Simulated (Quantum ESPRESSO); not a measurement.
# Bands by layer and vacuum level of monolayer CdCl2, part 2 of 6

Wanted: the bands by layer, the work function or ionisation potential, and valence spectra of monolayer CdCl2. Spin–orbit coupling is left out of the bands unless a step names it.

Quantum ESPRESSO 7.5; DFT, PBEsol, plane waves, ultrasoft GBRV pseudopotentials, scalar-relativistic.

So far, gap on the k-mesh (eV): step 2 (the crystal that the slab is cut from) 2.83.

## (3) Relaxing the atoms

System of this step: CdCl2. The cell holds 3 atoms: 2 Cl and 1 Cd. Its edges and angles: a = 4.112 Å, b = 4.115 Å, c = 17.821 Å, α = 90.0°, β = 90.0°, γ = 89.9°. It derives from CdCl2. How the cell was made: sheets cut from a layered crystal; 1 sheet. Regions: L1, 1 atom (1 Cl); L2, 1 atom (1 Cd); L3, 1 atom (1 Cl). Vacuum lies along c.

Levels and vacuum steps follow bond lengths, so the atoms are relaxed first. A dispersion term is on.

Contents of relax.in:

```
&control
  calculation = 'vc-relax'
  prefix = 'pes'
  outdir = './tmp'
  pseudo_dir = './pp'
  tprnfor = .true.
  nstep = 45
  forc_conv_thr = 0.00117
/
&system
  ibrav = 0
  nat = 3
  ntyp = 2
  ecutwfc = 40.0
  ecutrho = 200.0
  occupations = 'smearing'
  nbnd = 21
  smearing = 'fd'
  degauss = 0.00147
  vdw_corr = 'dft-d3'
  dftd3_version = 4
/
&electrons
  conv_thr = 1.8e-08
  mixing_beta = 0.3
  electron_maxstep = 120
  mixing_mode = 'local-TF'
/
&ions
/
&cell
  cell_dofree = '2Dxy'
/
ATOMIC_SPECIES
Cl 35.4500 cl_pbesol_v1.4.uspp.F.UPF
Cd 112.4140 cd_pbesol_v1.uspp.F.UPF
CELL_PARAMETERS angstrom
 4.112112646 0.000000000 0.000000000
 0.006558241 4.115302739 0.000000000
 0.000000000 0.000000000 17.820760458
ATOMIC_POSITIONS crystal
Cl 0.341985595 0.173159016 0.579142539
Cd 0.843979606 0.164571556 0.499872238
Cl 0.827238675 0.665572557 0.420857461
K_POINTS automatic
6 6 1 0 0 0
```

Command:

```bash
> OMP_NUM_THREADS=1 mpirun -n 4 pw.x -nk 4 -in relax.in > relax.out
```

Output:

```text
[banner, memory and clock lines left out]
Program PWSCF v.7.5 starts

          URL

     G-vector sticks info

     bravais-lattice index     =            0
     lattice parameter (alat)  =       7.7708  a.u.
     unit-cell volume          =    2035.1181 (a.u.)^3
     number of atoms/cell      =            3
     number of atomic types    =            2
     number of electrons       =        26.00
     number of Kohn-Sham states=           21
     kinetic-energy cutoff     =      40.0000  Ry
     charge density cutoff     =     200.0000  Ry
     scf convergence threshold =      1.8E-08
     mixing beta               =       0.3000
     number of iterations used =            8  local-TF  mixing
     energy convergence thresh.=      1.0E-04
     force convergence thresh. =      1.2E-03
     press convergence thresh. =      5.0E-01
     Exchange-correlation= SLA  PW   PSX  PSC
                           (   1   4  10   8   0   0   0)
     nstep                     =           45

     celldm(1)=   7.770767  celldm(2)=   0.000000  celldm(3)=   0.000000
     celldm(4)=   0.000000  celldm(5)=   0.000000  celldm(6)=   0.000000

     crystal axes: (cart. coord. in units of alat)
               a(1) = (   1.000000   0.000000   0.000000 )
               a(2) = (   0.001595   1.000776   0.000000 )
               a(3) = (   0.000000   0.000000   4.333724 )

     reciprocal axes: (cart. coord. in units 2 pi/alat)
               b(1) = (  1.000000 -0.001594  0.000000 )
               b(2) = (  0.000000  0.999225  0.000000 )
               b(3) = (  0.000000  0.000000  0.230748 )

     PseudoPot. # 1 for Cl read from file:
     ./pp/cl_pbesol_v1.4.uspp.F.UPF
     Pseudo is Ultrasoft + core correction, Zval =  7.0
     Generated by new atomic code, or converted to UPF format
     Using radial grid of  909 points,  6 beta functions with:
                l(1) =   0
                l(2) =   0
                l(3) =   1
                l(4) =   1
                l(5) =   2
                l(6) =   2
     Q(r) pseudized with  8 coefficients,  rinner =    1.300   1.300   1.300
                                                       1.300   1.300

     PseudoPot. # 2 for Cd read from file:
     ./pp/cd_pbesol_v1.uspp.F.UPF
     Pseudo is Ultrasoft + core correction, Zval = 12.0
     Generated by new atomic code, or converted to UPF format
     Using radial grid of  889 points,  6 beta functions with:
                l(1) =   0
                l(2) =   0
                l(3) =   1
                l(4) =   1
                l(5) =   2
                l(6) =   2
     Q(r) pseudized with  6 coefficients,  rinner =    1.000   1.000   1.000
                                                       1.000   1.000

     atomic species   valence    mass     pseudopotential
     Cl                7.00    35.45000     Cl( 1.00)
     Cd               12.00   112.41400     Cd( 1.00)

     No symmetry found

   Cartesian axes

     site n.     atom                  positions (alat units)
         1        Cl     tau(   1) = (   0.3422618   0.1732933   2.5098438  )
         2        Cd     tau(   2) = (   0.8442421   0.1646992   2.1663082  )
         3        Cl     tau(   3) = (   0.8283002   0.6660889   1.8238800  )

     DFT-D3 Dispersion Correction (3-body terms):
       Reference C6 values for interpolation:

         atom   Coordination number   C6
         Cl         0.000           184.69
         Cl         0.997           180.80
         Cd         0.000           936.38
         Cd         1.954           526.90

       Values used:

         atom   Coordination number  R0_AB[au]  C6      C8
         Cl         1.943            2.933    180.80   7543.50
         Cd         3.982            3.271    526.90  49267.81
         Cl         1.943            2.933    180.80   7543.50

         Molecular C6 ( Ry / a.u.^6 ) =      2468.21

     number of k points=    20  Fermi-Dirac smearing, width (Ry)=  0.0015
                       cart. coord. in units 2pi/alat
        k(    1) = (   0.0000000   0.0000000   0.0000000), wk =   0.0555556
        k(    2) = (   0.0000000   0.1665375   0.0000000), wk =   0.1111111
        k(    3) = (   0.0000000   0.3330749   0.0000000), wk =   0.1111111
        k(    4) = (   0.0000000  -0.4996124   0.0000000), wk =   0.0555556
        k(    5) = (   0.1666667  -0.0002656   0.0000000), wk =   0.1111111
        k(    6) = (   0.1666667   0.1662719   0.0000000), wk =   0.1111111
        k(    7) = (   0.1666667   0.3328093   0.0000000), wk =   0.1111111
        k(    8) = (   0.1666667  -0.4998780   0.0000000), wk =   0.1111111
        k(    9) = (   0.1666667  -0.3333405   0.0000000), wk =   0.1111111
        k(   10) = (   0.1666667  -0.1668031   0.0000000), wk =   0.1111111
        k(   11) = (   0.3333333  -0.0005312   0.0000000), wk =   0.1111111
        k(   12) = (   0.3333333   0.1660063   0.0000000), wk =   0.1111111
        k(   13) = (   0.3333333   0.3325437   0.0000000), wk =   0.1111111
        k(   14) = (   0.3333333  -0.5001436   0.0000000), wk =   0.1111111
        k(   15) = (   0.3333333  -0.3336061   0.0000000), wk =   0.1111111
        k(   16) = (   0.3333333  -0.1670687   0.0000000), wk =   0.1111111
        k(   17) = (  -0.5000000   0.0007968   0.0000000), wk =   0.0555556
        k(   18) = (  -0.5000000   0.1673343   0.0000000), wk =   0.1111111
        k(   19) = (  -0.5000000   0.3338718   0.0000000), wk =   0.1111111
        k(   20) = (  -0.5000000  -0.4988156   0.0000000), wk =   0.0555556

     Dense  grid:    97271 G-vectors     FFT dimensions: (  36,  36, 160)

     Smooth grid:    69611 G-vectors     FFT dimensions: (  32,  32, 135)

     Check: negative core charge=   -0.000001

     Initial potential from superposition of free atoms

     starting charge      25.4999, renormalised to      26.0000

     negative rho (up, down):  5.278E-02 0.000E+00
     Starting wfcs are   17 randomized atomic wfcs +    4 random wfcs

     per-process dynamical memory:    78.1 Mb

     Self-consistent Calculation

     iteration #  1     ecut=    40.00 Ry     beta= 0.30
     Davidson diagonalization with overlap
     ethr =  1.00E-02,  avg # of iterations =  8.3

     Threshold (ethr) on eigenvalues was too large:
     Diagonalizing with lowered threshold

     Davidson diagonalization with overlap
     ethr =  2.01E-04,  avg # of iterations =  5.5

     negative rho (up, down):  5.227E-02 0.000E+00

     total energy              =    -181.14050523 Ry
     estimated scf accuracy    <       0.05311348 Ry

     iteration #  2     ecut=    40.00 Ry     beta= 0.30
[...]
Total force =     0.012418     Total SCF correction =     0.000017

     Computing stress (Cartesian axis) and pressure

[...]
total   stress  (Ry/bohr**3)                   (kbar)     P=        1.22
   0.00000187   0.00000002  -0.00000066            0.27        0.00       -0.10
   0.00000002   0.00000113  -0.00000027            0.00        0.17       -0.04
  -0.00000066  -0.00000027   0.00002181           -0.10       -0.04        3.21

     Energy error            =      2.0E-04 Ry
     Gradient error          =      8.9E-03 Ry/Bohr
     Cell gradient error     =      2.7E-01 kbar

     number of scf cycles    =   9
     number of bfgs steps    =   8

     enthalpy           old  =    -181.1310836301 Ry
     enthalpy           new  =    -181.1312796434 Ry

     CASE: enthalpy          _new < enthalpy          _old

     new trust radius        =       0.0510623807 bohr
     new conv_thr            =       0.0000000004 Ry

     new unit-cell volume =   1923.10058 a.u.^3 (   284.97410 Ang^3 )
     density =      1.06817 g/cm^3

CELL_PARAMETERS (angstrom)
   3.998219871  -0.000045545   0.000000000
   0.006331030   3.999562466   0.000000000
   0.000000000   0.000000000  17.820760458

ATOMIC_POSITIONS (crystal)
Cl               0.3406542356        0.1712943573        0.5794393794
Cd               0.8417141788        0.1657077941        0.4999435876
Cl               0.8308354616        0.6663009776        0.4204892710

     XML data file
     NEW-OLD atomic charge density approx. for the potential
     New effective cutoffs (rho, wfc):  211.61   42.32

     Check: negative core charge=   -0.000001

[...]
per-process dynamical memory:    81.2 Mb

     Self-consistent Calculation

[...]
Threshold (ethr) on eigenvalues was too large:
     Diagonalizing with lowered threshold

[...]
total energy              =    -181.13161743 Ry
[...]
iteration #  4     ecut=    40.00 Ry     beta= 0.30
     Davidson diagonalization with overlap
     ethr =  2.26E-09,  avg # of iterations =  3.1

[...]
total energy              =    -181.13161759 Ry
     estimated scf accuracy    <       0.00000013 Ry

     iteration #  5     ecut=    40.00 Ry     beta= 0.30
     Davidson diagonalization with overlap
     ethr =  4.91E-10,  avg # of iterations =  2.2

     negative rho (up, down):  5.134E-02 0.000E+00

     total energy              =    -181.13161761 Ry
     estimated scf accuracy    <       0.00000004 Ry

     iteration #  6     ecut=    40.00 Ry     beta= 0.30
     Davidson diagonalization with overlap
     ethr =  1.67E-10,  avg # of iterations =  2.0

     negative rho (up, down):  5.134E-02 0.000E+00

     total energy              =    -181.13161763 Ry
     estimated scf accuracy    <       0.00000002 Ry

     iteration #  7     ecut=    40.00 Ry     beta= 0.30
     Davidson diagonalization with overlap
     ethr =  6.23E-11,  avg # of iterations =  2.7

     negative rho (up, down):  5.134E-02 0.000E+00

     total energy              =    -181.13161765 Ry
     estimated scf accuracy    <          8.4E-09 Ry

     iteration #  8     ecut=    40.00 Ry     beta= 0.30
     Davidson diagonalization with overlap
     ethr =  3.24E-11,  avg # of iterations =  2.1

     negative rho (up, down):  5.133E-02 0.000E+00

     total energy              =    -181.13161766 Ry
     estimated scf accuracy    <          4.6E-09 Ry

     iteration #  9     ecut=    40.00 Ry     beta= 0.30
     Davidson diagonalization with overlap
     ethr =  1.78E-11,  avg # of iterations =  2.1

     negative rho (up, down):  5.132E-02 0.000E+00

     total energy              =    -181.13161767 Ry
     estimated scf accuracy    <          9.6E-10 Ry

     iteration # 10     ecut=    40.00 Ry     beta= 0.30
     Davidson diagonalization with overlap
     ethr =  3.71E-12,  avg # of iterations =  3.2

     negative rho (up, down):  5.132E-02 0.000E+00

     total energy              =    -181.13161768 Ry
     estimated scf accuracy    <          3.7E-10 Ry

     iteration # 11     ecut=    40.00 Ry     beta= 0.30
     Davidson diagonalization with overlap
     ethr =  1.41E-12,  avg # of iterations =  2.1

     negative rho (up, down):  5.132E-02 0.000E+00

     End of self-consistent calculation

          k = 0.0000 0.0000 0.0000 (  8683 PWs)   bands (ev):

[...]
k = 0.0000 0.1714 0.0000 (  8673 PWs)   bands (ev):

[...]
k = 0.0000 0.3427 0.0000 (  8704 PWs)   bands (ev):

[...]
k =-0.0000-0.5141 0.0000 (  8698 PWs)   bands (ev):

[...]
k = 0.1714-0.0003 0.0000 (  8671 PWs)   bands (ev):

[...]
k = 0.1714 0.1711 0.0000 (  8645 PWs)   bands (ev):

[...]
k = 0.1714 0.3424 0.0000 (  8685 PWs)   bands (ev):

[...]
k = 0.1714-0.5143 0.0000 (  8714 PWs)   bands (ev):

[...]
k = 0.1714-0.3430 0.0000 (  8687 PWs)   bands (ev):

[...]
k = 0.1714-0.1716 0.0000 (  8649 PWs)   bands (ev):

[...]
k = 0.3428-0.0005 0.0000 (  8700 PWs)   bands (ev):

[...]
k = 0.3428 0.1708 0.0000 (  8683 PWs)   bands (ev):

[...]
k = 0.3428 0.3422 0.0000 (  8723 PWs)   bands (ev):

[...]
4.0063   4.3057   4.7884   5.1650   5.5168

          k = 0.3428-0.5146 0.0000 (  8692 PWs)   bands (ev):

[...]
4.4788   5.0889   5.4430   5.4669   5.7666

          k = 0.3428-0.3433 0.0000 (  8721 PWs)   bands (ev):

[...]
4.0104   4.3078   4.7896   5.1690   5.5239

          k = 0.3428-0.1719 0.0000 (  8687 PWs)   bands (ev):

[...]
3.3472   3.7485   4.2184   4.5195   5.1867

          k =-0.5142 0.0008 0.0000 (  8710 PWs)   bands (ev):

   -18.1436 -18.1060 -11.5281 -11.3757 -11.1032 -11.0023 -10.9810  -8.4459
    -6.8921  -5.7032  -5.6243  -5.5861  -5.1365  -0.0905   2.5748   3.4731
     4.0449   4.1008   4.4322   4.6984   4.7201

          k =-0.5142 0.1722 0.0000 (  8710 PWs)   bands (ev):

   -18.1167 -18.0889 -11.4870 -11.3089 -11.1475 -10.9925 -10.9651  -8.4057
    -6.7686  -6.1775  -5.7020  -5.6302  -5.3306   0.3886   2.5652   3.0700
     4.0495   4.2146   4.5818   4.8904   5.0097

          k =-0.5142 0.3435 0.0000 (  8692 PWs)   bands (ev):

   -18.0628 -18.0543 -11.3673 -11.2226 -11.1781 -10.9660 -10.9445  -8.4417
    -6.7647  -6.4679  -5.9937  -5.7918  -5.6436   1.0326   2.1552   2.2251
     4.4783   5.0903   5.4425   5.4678   5.7661

          k =-0.5142-0.5133 0.0000 (  8712 PWs)   bands (ev):

   -18.0369 -18.0355 -11.2938 -11.2573 -11.1087 -10.9377 -10.9372  -8.5824
    -6.8235  -6.2374  -6.2347  -5.9608  -5.7764   1.2357   1.9019   1.9082
     4.7160   6.0203   6.1479   6.3358   6.3599

     the Fermi energy is    -2.8519 ev

!    total energy              =    -181.13161768 Ry
     estimated scf accuracy    <          6.3E-11 Ry
     smearing contrib. (-TS)   =       0.00000000 Ry
     internal energy E=F+TS    =    -181.13161768 Ry

     The total energy is F=E-TS. E is the sum of the following terms:
     one-electron contribution =    -560.70195104 Ry
     hartree contribution      =     289.29607291 Ry
     xc contribution           =     -57.75565230 Ry
     ewald contribution        =     148.05266348 Ry
     DFT-D3 Dispersion         =      -0.02275072 Ry

     convergence has been achieved in  11 iterations

     negative rho (up, down):  5.132E-02 0.000E+00

     Forces acting on atoms (cartesian axes, Ry/au):

     atom    1 type  1   force =    -0.00019692   -0.00009320    0.00917792
     atom    2 type  2   force =     0.00000577    0.00002666   -0.00009579
     atom    3 type  1   force =     0.00019115    0.00006654   -0.00908213

     Total force =     0.012916
```

The job ended after 5.4 min (4 MPI ranks of Intel Xeon Platinum 8488C (Sapphire Rapids), shared host).

Relaxation path:

| step | energy less that of the first step (eV) | largest force (eV/Å) | volume (Å³) |
| --- | --- | --- | --- |
| 1 | 0.0000 | 0.1114 | 301.57 |
| 2 | -0.0025 | 0.0880 | 300.98 |
| 3 | -0.0050 | 0.0621 | 300.33 |
| 4 | -0.0081 | 0.0309 | 299.35 |
| 5 | -0.0119 | 0.0271 | 297.90 |
| 6 | -0.0159 | 0.0889 | 295.72 |
| 7 | -0.0192 | 0.1755 | 292.48 |
| 8 | -0.0210 | 0.2093 | 290.47 |
| 9 | -0.0237 | 0.2281 | 288.26 |
| 10 | -0.0283 | 0.2360 | 284.97 |
| 11 | -0.0353 | 0.2217 | 280.08 |
| 12 | -0.0438 | 0.1586 | 272.82 |
| 13 | -0.0471 | 0.0575 | 267.85 |
| 14 | -0.0476 | 0.0286 | 268.70 |
| 15 | -0.0479 | 0.0096 | 269.98 |
| 16 | -0.0445 | 0.0098 | 269.98 |

| cell as run | before | after | change |
| --- | --- | --- | --- |
| a (Å) | 4.112 | 3.893 | -5.3 % |
| b (Å) | 4.115 | 3.892 | -5.4 % |

The atoms that moved most (Å, along periodic axes as changes of fractional coordinates times the final cell, across vacuum about the mean position):

| atom | dx | dy | dz | length |
| --- | --- | --- | --- | --- |
| Cl3 | 0.030 | 0.006 | -0.103 | 0.107 |
| Cl1 | -0.012 | -0.016 | 0.101 | 0.103 |
| Cd2 | -0.018 | 0.009 | 0.002 | 0.020 |

The relaxed structure:

```xyz
3
Lattice="3.8930 0.0000 0.0000 0.0062 3.8916 0.0000 0.0000 0.0000 17.8208" Properties=species:S:1:pos:R:3
Cl    1.3202    0.6583   10.4217
Cd    3.2686    0.6497    8.9097
Cl    3.2548    2.5964    7.3974
```

Numbers from this step:

```
free energy       : -2464.4374 eV
Fermi energy      : -2.613 eV
pressure          : -0.023 GPa
gap on the k-mesh : 3.673 eV
```

The relaxation ends with a largest force of 0.0098 eV/Å.

[end of part 2 of 6]

[Logs are printed without paths, hosts, clocks, repeated set-up lines and the standing remarks that a program may print on its own settings, such as how far it seeks lower states.]

[Hosts, paths, dates, database ids (printed as entryN), source tags and the programs' standing remarks are cut or masked in the printed files.]

[Maps of the electrostatic potential energy from the unnamed code leave out the sawtooth potential of an applied field or a dipole correction, so their vacuum need not be flat; work functions include it.]
